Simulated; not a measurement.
**Zn_Al in Al2O3 (R-3c): charge-transition levels and formation energies**

Wanted: the transition levels of a substitutional impurity in Al2O3 (R-3c), from a cell of 80 host atoms with 1 Al taken out and 1 Zn put in.

Calculated with an electronic-structure code; place-levels on PBEsol runs: charge-transition levels and formation energies with image-charge correction and potential alignment at the atomic sites; PAW set soft_1.

**What experiment says.**

“Multi-petahertz electron interference in Cr:Al2O3 solid-state material” (2018, pmc:5906618) quotes from earlier work for Al2O3, alpha (corundum) (high-purity reference sample): band gap (optical band gap of host from absorption) 8.7 eV [literature value quoted for a high-purity sample; optical absorption edge, temperature …].

Most raw output is cut from this account.

## (1) The structure

The cell holds 80 atoms: 31 Al, 1 Zn and 48 O. Cell: a = 10.278 Å, b = 10.278 Å, c = 10.278 Å, α = 55.3°, β = 55.3°, γ = 55.3°. It derives from Al2O3 (space group R-3c). Nearest the centre at fractional (0.426, 0.426, 0.426): Zn2 at 0.00 Å, O49 at 1.86 Å, O20 at 1.86 Å, O26 at 1.86 Å, O47 at 1.97 Å, O25 at 1.97 Å, O18 at 1.97 Å, Al1 at 2.66 Å.

Coordinates:

The host's dielectric constants go in as inputs: (3.29, 3.29, 3.26) for the electrons alone, (9.66, 9.66, 11.75) with the ions, from a response run on this crystal (DFPT, PBEsol) at that run's own cell.

The cell's shortest repeat is 9.5 Å.

## (2) What was run first

Levels follow from differences of total energies between charge states, each relaxed by itself.

Random displacements of about 0.05 Å break the site symmetry at the start, so that the relaxation can reach a distorted minimum if there is one. Forces are taken at one point at (¼, ¼, ¼). The cell holds 1 electron more than the neutral one, with a uniform background that keeps it neutral on the whole.

The sampling was tested on the host first: at the k-points planned (1x1x1 shifted 0.25 0.25 0.25) its energy lies 0.004 eV an atom from the dense-mesh value, under the bound of 0.02 eV set for this test; that bounds the host's error, not the defect's.

One state's input; the others differ in charge, spin, start and seed, and in occupations where the table says so.

qm1.relax/input.yaml reads:

```yaml
crystal:
  lattice:
    - [2.38665266, 1.37793456, 4.33762254]
    - [-2.38665266, 1.37793456, 4.33762254]
    - [0.0, -2.75586912, 4.33762254]
  atoms:
    - { symbol: Al, position: [0.6479532, 0.6479532, 0.6479532] }
    - { symbol: Al, position: [0.8520468, 0.8520468, 0.8520468] }
    - { symbol: Al, position: [0.1479532, 0.1479532, 0.1479532] }
    - { symbol: Al, position: [0.3520468, 0.3520468, 0.3520468] }
    - { symbol: O, position: [0.44416831, 0.05583169, 0.75] }
    - { symbol: O, position: [0.94416831, 0.25, 0.55583169] }
    - { symbol: O, position: [0.05583169, 0.75, 0.44416831] }
    - { symbol: O, position: [0.75, 0.44416831, 0.05583169] }
    - { symbol: O, position: [0.25, 0.55583169, 0.94416831] }
    - { symbol: O, position: [0.55583169, 0.94416831, 0.25] }
  supercell: [2, 2, 2]
  defects: [{ substitution: { at: 1, symbol: Zn } }]
total_charge: -1
basis:
  ecutwfc: 420
  xc_grid: 2
hamiltonian:
  xc: pbesol
  pseudopotentials: { kind: paw, paw: { folder: soft_1 }, xc_functional: pbe }
kpoints:
  mp_grid: { grid: [1, 1, 1], shift: [0.25, 0.25, 0.25] }
scf:
  occupations: { method: fixed }
  max_iter: 80
output:
  forces: true
  charged_corrections: { epsilon: [3.29, 3.29, 3.26], static_epsilon: [9.66, 9.66, 11.75] }
relax:
  f_tol: 0.02
  max_steps: 80
  random_displacement: { amplitude: 0.05, seed: 2268 }
checkpoint:
  write: "../qm1.relax.run"
  compress: false
  write_wavefunctions: true
  write_every: 100000
```

Run with:

```console
$ dft run input.yaml --threads 4 --pin off --max-ram 7536MiB --backend cpu --events-out ev --progress --plain --runs-dir out
```

The relaxed structure is kept and the sampling changed to a 2×2×2 shifted mesh.

The run of this state that the levels use, under PBEsol:

qm1.point/input.yaml reads:

```yaml
crystal:
  checkpoint: "../qm1.relax.run"
  host: checkpoint
total_charge: -1
basis:
  ecutwfc: 420
  xc_grid: 2
hamiltonian:
  xc: pbesol
  pseudopotentials: { kind: paw, paw: { folder: soft_1 }, xc_functional: pbe }
kpoints:
  mp_grid: { grid: [2, 2, 2], shift: [0.5, 0.5, 0.5] }
scf:
  occupations: { method: fermi_dirac, width: 0.01 }
  max_iter: 80
output:
  forces: true
  eigenvalues: true
  charged_corrections:
    epsilon: [3.29, 3.29, 3.26]
    static_epsilon: [9.66, 9.66, 11.75]
    defect_position: [0.426023, 0.426023, 0.426023]
  eigenstates: { localisation: true }
  populations: true
  band_densities: [{ bands: [v1, v1] }, { bands: [c1, c1] }]
  write_density: true
  write_potential: true
  volumetric_format: npy
checkpoint:
  read: "../qm1.relax.run"
  write: "../qm1.point.run"
  compress: false
  write_wavefunctions: false
  write_every: 100000
```

Relaxations under PBEsol at one point at (¼, ¼, ¼); times on 4 threads of Arm Neoverse V2, shared host:

| charge | moment (μB) | occupations | outcome | steps | largest displacement against the far atoms (Å) | time |
| --- | --- | --- | --- | --- | --- | --- |
| −1 | 0 | fixed | converged | 6 | 0.18 | 44 s |
| 0 | 1 | fixed | converged | 6 | 0.12 | 1.7 min |
| +1 | 0 | fixed | converged | 5 | 0.11 | 51 s |
| +1 | 2 | fixed | converged | 6 | 0.10 | 1.8 min |

Single points under PBEsol at a 2×2×2 shifted mesh; times on 4 threads of Arm Neoverse V2, shared host:

| charge | moment (μB) | occupations | outcome | time |
| --- | --- | --- | --- | --- |
| −1 | 0 | fermi-dirac | converged | 29 s |
| 0 | 1 | fermi-dirac | converged | 2.4 min |
| +1 | 0 | fermi-dirac | converged | 57 s |
| +1 | 2 | fermi-dirac | converged | 2.2 min |

Distances (Å) from Zn2 to the nearest atoms after relaxation with PBEsol:

| charge | moment (μB) | 1. | 2. | 3. | 4. | 5. | 6. |
| --- | --- | --- | --- | --- | --- | --- | --- |
| −1 | 0 | O 1.93 | O 1.93 | O 1.93 | O 2.19 | O 2.19 | O 2.19 |
| 0 | 1 | O 1.94 | O 1.94 | O 1.94 | O 2.12 | O 2.12 | O 2.12 |
| +1 | 0 | O 1.94 | O 1.94 | O 1.94 | O 2.09 | O 2.09 | O 2.09 |
| +1 | 2 | O 1.94 | O 1.94 | O 1.94 | O 2.08 | O 2.08 | O 2.08 |

## (3) place-levels, PBEsol

A charged cell interacts with its images and the background, and its potential has another zero than the host's. place-levels removes the first by a point-charge model, screened by the static dielectric constant since the ions have relaxed around the charge, and the second by comparing potentials at atoms far from the defect.

The host is a run of the defect-free crystal in the same cutoffs, grids and k-points, so that basis and sampling errors cancel in part in the differences. The host is run in a cell of 10 atoms on a matching mesh. Its band edges are searched through the zone by a band path, so the gap is smaller than, or equal to, that on the mesh. Chemical potentials are energies per atom of Al (fcc) and Zn (hcp), run with the same functional and cutoff.

levels.point.yaml reads:

```yaml
host:
  run: host.point.run
states: [qm1.point.run, q0_M1.point.run, qp1.point.run, qp1_M2.point.run]
geometry_from:
  qm1.point.run: qm1.relax.run
  q0_M1.point.run: q0_M1.relax.run
  qp1.point.run: qp1.relax.run
  qp1_M2.point.run: qp1_M2.relax.run
  host.point.run: host.relax.run
chemical_potentials:
  Al:
    energy: -524.554572
    dataset: <sha256 of the dataset>
  Zn:
    energy: -3280.905506
    dataset: "<sha256 of the dataset>"
epsilon: [3.29, 3.29, 3.26]
static_epsilon: [9.66, 9.66, 11.75]
vertical:
  - { from: qm1.point.run, to: qm1.point_neutral.run }
  - { from: qp1.point.run, to: qp1.point_neutral.run }
  - { from: qp1_M2.point.run, to: qp1_M2.point_neutral.run }
```

Run with:

```console
$ dft place-levels levels.point.yaml -- --threads 4 --pin off --max-ram 7536MiB
```

It took 0.37 s on 4 threads of Arm Neoverse V2, shared host.

Levels between the charges placed, in eV above the valence top:

|  | gap (eV) | (+1/0) | (0/−1) |
| --- | --- | --- | --- |
| PBEsol | 6.04 | 0.07 | 0.74 |

Corrections by state:

| charge | moment (μB) | image terms and alignment (eV) | band filling (eV) | ε used | over the lowest of its charge, as the program ranks them, band filling apart (eV) |
| --- | --- | --- | --- | --- | --- |
| +1 | 2.0 | 0.241 | - | principal values (9.66, 9.66, 11.75) | 0.000 |
| 0 | 1.0 | 0.000 | - | - | 0.000 |
| −1 | 0.0 | 0.175 | - | principal values (9.66, 9.66, 11.75) | 0.000 |
| +1 | 0.0 | 0.223 | - | principal values (9.66, 9.66, 11.75) | 0.106 |

The charged structures listed were also run neutral, and place-levels reads from each pair, by the potential or the spins, how wide the charge is by which they differ; that can be the carrier of either run.

| charge | rms radius (Å) | spread where it is widest against the cell (Å) | wide from (Å) | reading |
| --- | --- | --- | --- | --- |
| +1 | 3.3 | 1.89 | 1.36 | wide |
| −1 | 3.1 | 1.79 | 1.36 | wide |

The neutral runs of these pairs need not share the spin of the lowest neutral state, and very wide values only mean spread over the cell.

From the program's caveats on the states, each cut to its opening words:

- charge +1 (2 μB): it parts from the run at its places by a charge that spreads by about 1.9 Å along one vector (1.4 Å or more is wide), by its potential at epsilon [3.29, 3.29, [...]
- charge −1: it parts from the run at its places by a charge that spreads by about 1.8 Å along one vector (1.4 Å or more is wide), by its potential at epsilon [3.29, 3.29, [...]
- charge +1: it parts from the run at its places by a charge that spreads by about 1.7 Å along one vector (1.4 Å or more is wide), by the spins about the atoms, where the [...]

The host's formation energy from the elements is -3.093 eV per atom; it sets how far the chemical potentials can move.

Limit set by the element alone; other compounds of these elements are not counted. Chemical potentials from the elements' reference states: Al 0.00 eV, O -5.15 eV, Zn 0.00 eV. Formation energy by charge state (Al-rich; gap 6.04 eV):

| charge | at valence top (eV) | at conduction bottom (eV) | correction included (eV) |
| --- | --- | --- | --- |
| +1 | 6.11 | 12.14 | 0.24 |
| 0 | 6.18 | 6.18 | 0.00 |
| −1 | 6.91 | 0.87 | 0.18 |

```tsv
Fermi level (eV)	lowest formation energy (eV)
0.00	6.11
0.55	6.18
1.10	5.82
1.65	5.27
2.19	4.72
2.74	4.17
3.30	3.62
3.84	3.07
4.39	2.52
4.94	1.97
5.49	1.42
6.04	0.87
```

Limit set by the element alone; other compounds of these elements are not counted. Chemical potentials from the elements' reference states: O 0.00 eV, Al -7.73 eV, Zn 0.00 eV. Formation energy by charge state (O-rich; gap 6.04 eV):

| charge | at valence top (eV) | at conduction bottom (eV) | correction included (eV) |
| --- | --- | --- | --- |
| +1 | -1.63 | 4.41 | 0.24 |
| 0 | -1.56 | -1.56 | 0.00 |
| −1 | -0.82 | -6.86 | 0.18 |

| Fermi level (eV) | lowest formation energy (eV) |
| --- | --- |
| 0.00 | -1.63 |
| 0.55 | -1.56 |
| 1.10 | -1.92 |
| 1.65 | -2.47 |
| 2.19 | -3.01 |
| 2.74 | -3.56 |
| 3.30 | -4.12 |
| 3.84 | -4.66 |
| 4.39 | -5.21 |
| 4.94 | -5.76 |
| 5.49 | -6.31 |
| 6.04 | -6.86 |

## (4) Effect of the sampling

The relaxations' own energies give the levels at their sampling, for comparison.

levels.relax_mesh.yaml reads:

```yaml
host:
  run: host.relax.run
states: [qm1.relax.run, q0_M1.relax.run, qp1.relax.run, qp1_M2.relax.run]
chemical_potentials:
  Al:
    energy: -524.554572
    dataset: <sha256 of the dataset>
  Zn:
    energy: -3280.905506
    dataset: "<sha256 of the dataset>"
```

Run with:

```console
$ dft place-levels levels.relax_mesh.yaml -- --threads 4 --pin off --max-ram 7536MiB
```

The job ended after 0.11 s (4 threads).

Levels between neighbouring charges, in eV above the valence top:

|  | gap (eV) | (+1/0) | (0/−1) |
| --- | --- | --- | --- |
| one point at (¼, ¼, ¼) | 6.04 | 0.08 | 0.75 |
| a 2×2×2 shifted mesh | 6.04 | 0.07 | 0.74 |

Going from one point at (¼, ¼, ¼) to a 2×2×2 shifted mesh moves the levels that carry no band-filling term by up to 0.02 eV and formation energies against the elements by up to 0.03 eV.

## (5) What came out

```json
{
  "gap of the host": "6.04 eV (PBEsol)",
  "level (plus 1/0)": "0.07 eV above the valence top",
  "level (0/minus 1)": "0.74 eV above the valence top",
  "lowest of the charges placed, just above the valence top (0.02 eV)": "+1",
  "lowest of the charges placed, just below the conduction bottom (0.02 eV)": "−1",
  "lowest formation energy at mid-gap of the charges run, Al-rich": "3.89 eV",
  "lowest formation energy at mid-gap of the charges run, O-rich": "-3.84 eV"
}
```

In words: Of the charges placed (−1, 0 and +1), the lowest changes at 0.07 eV (+1/0) and 0.74 eV (0/−1) above the valence top, in a gap of 6.04 eV. (+1/0) lies nearer to a band edge than the share of the finite-size correction in it (0.24 eV), and that correction holds for a localised charge alone. (+1/0) lies 0.07 eV from a band edge, less than the doubt on such levels. Charges above +1 and below −1 were not placed, so these runs say nothing of levels that involve them. States placed: +1 at 2 μB and 0 μB; 0 at 1 μB; −1 at 0 μB. Other spin states or structures, where not listed, weren't placed. Zn is taken at its element; compounds, which aren't counted here, bound the chemical potentials and would shift these formation energies. The lowest formation energy (O-rich) is negative across the gap, so the defect would form by itself: these chemical potentials lie beyond what competing compounds allow, or the host is unstable against it. Going from one point at (¼, ¼, ¼) to a 2×2×2 shifted mesh moves the levels that carry no band-filling term by up to 0.02 eV and formation energies against the elements by up to 0.03 eV. Limits: PBEsol makes the gap too small and tends to spread out bound carriers; where a gas molecule sets a chemical potential or the host's formation energy, its binding is uncorrected.

Computed beside measured:

| quantity | measured | PBEsol |
| --- | --- | --- |
| band gap (least gap of the host; the measured gap is an optical one, which needn't be the least gap) (eV) | 8.7 | 6.04 (-2.66 eV) |

Measured values from pmc:5906618 (2018).

Verdict: The band gap is off by -2.66 eV: a clear miss. Local and semilocal functionals usually give gaps below the measured ones. An optical gap can lie under the band gap by the exciton's binding. Zero-point and thermal motion shift the measured gap.

[Logs are printed without paths, hosts, clocks, repeated set-up lines and the standing remarks that a program may print on its own settings, such as how far it seeks lower states.]

[Hosts, paths, dates, database ids (printed as entryN), source tags and the programs' standing remarks are cut or masked in the printed files.]

[Where a table of states has a column of steps, it counts the stored structures, which are thinned; the runs took as many ionic steps or more.]

[A defect's name tells the site on which it was built; relaxed atoms can leave that site.]

[For some hosts the program warned that the k-mesh of the response run may be too coarse for force constants and the static dielectric constant; such warnings are not shown here.]
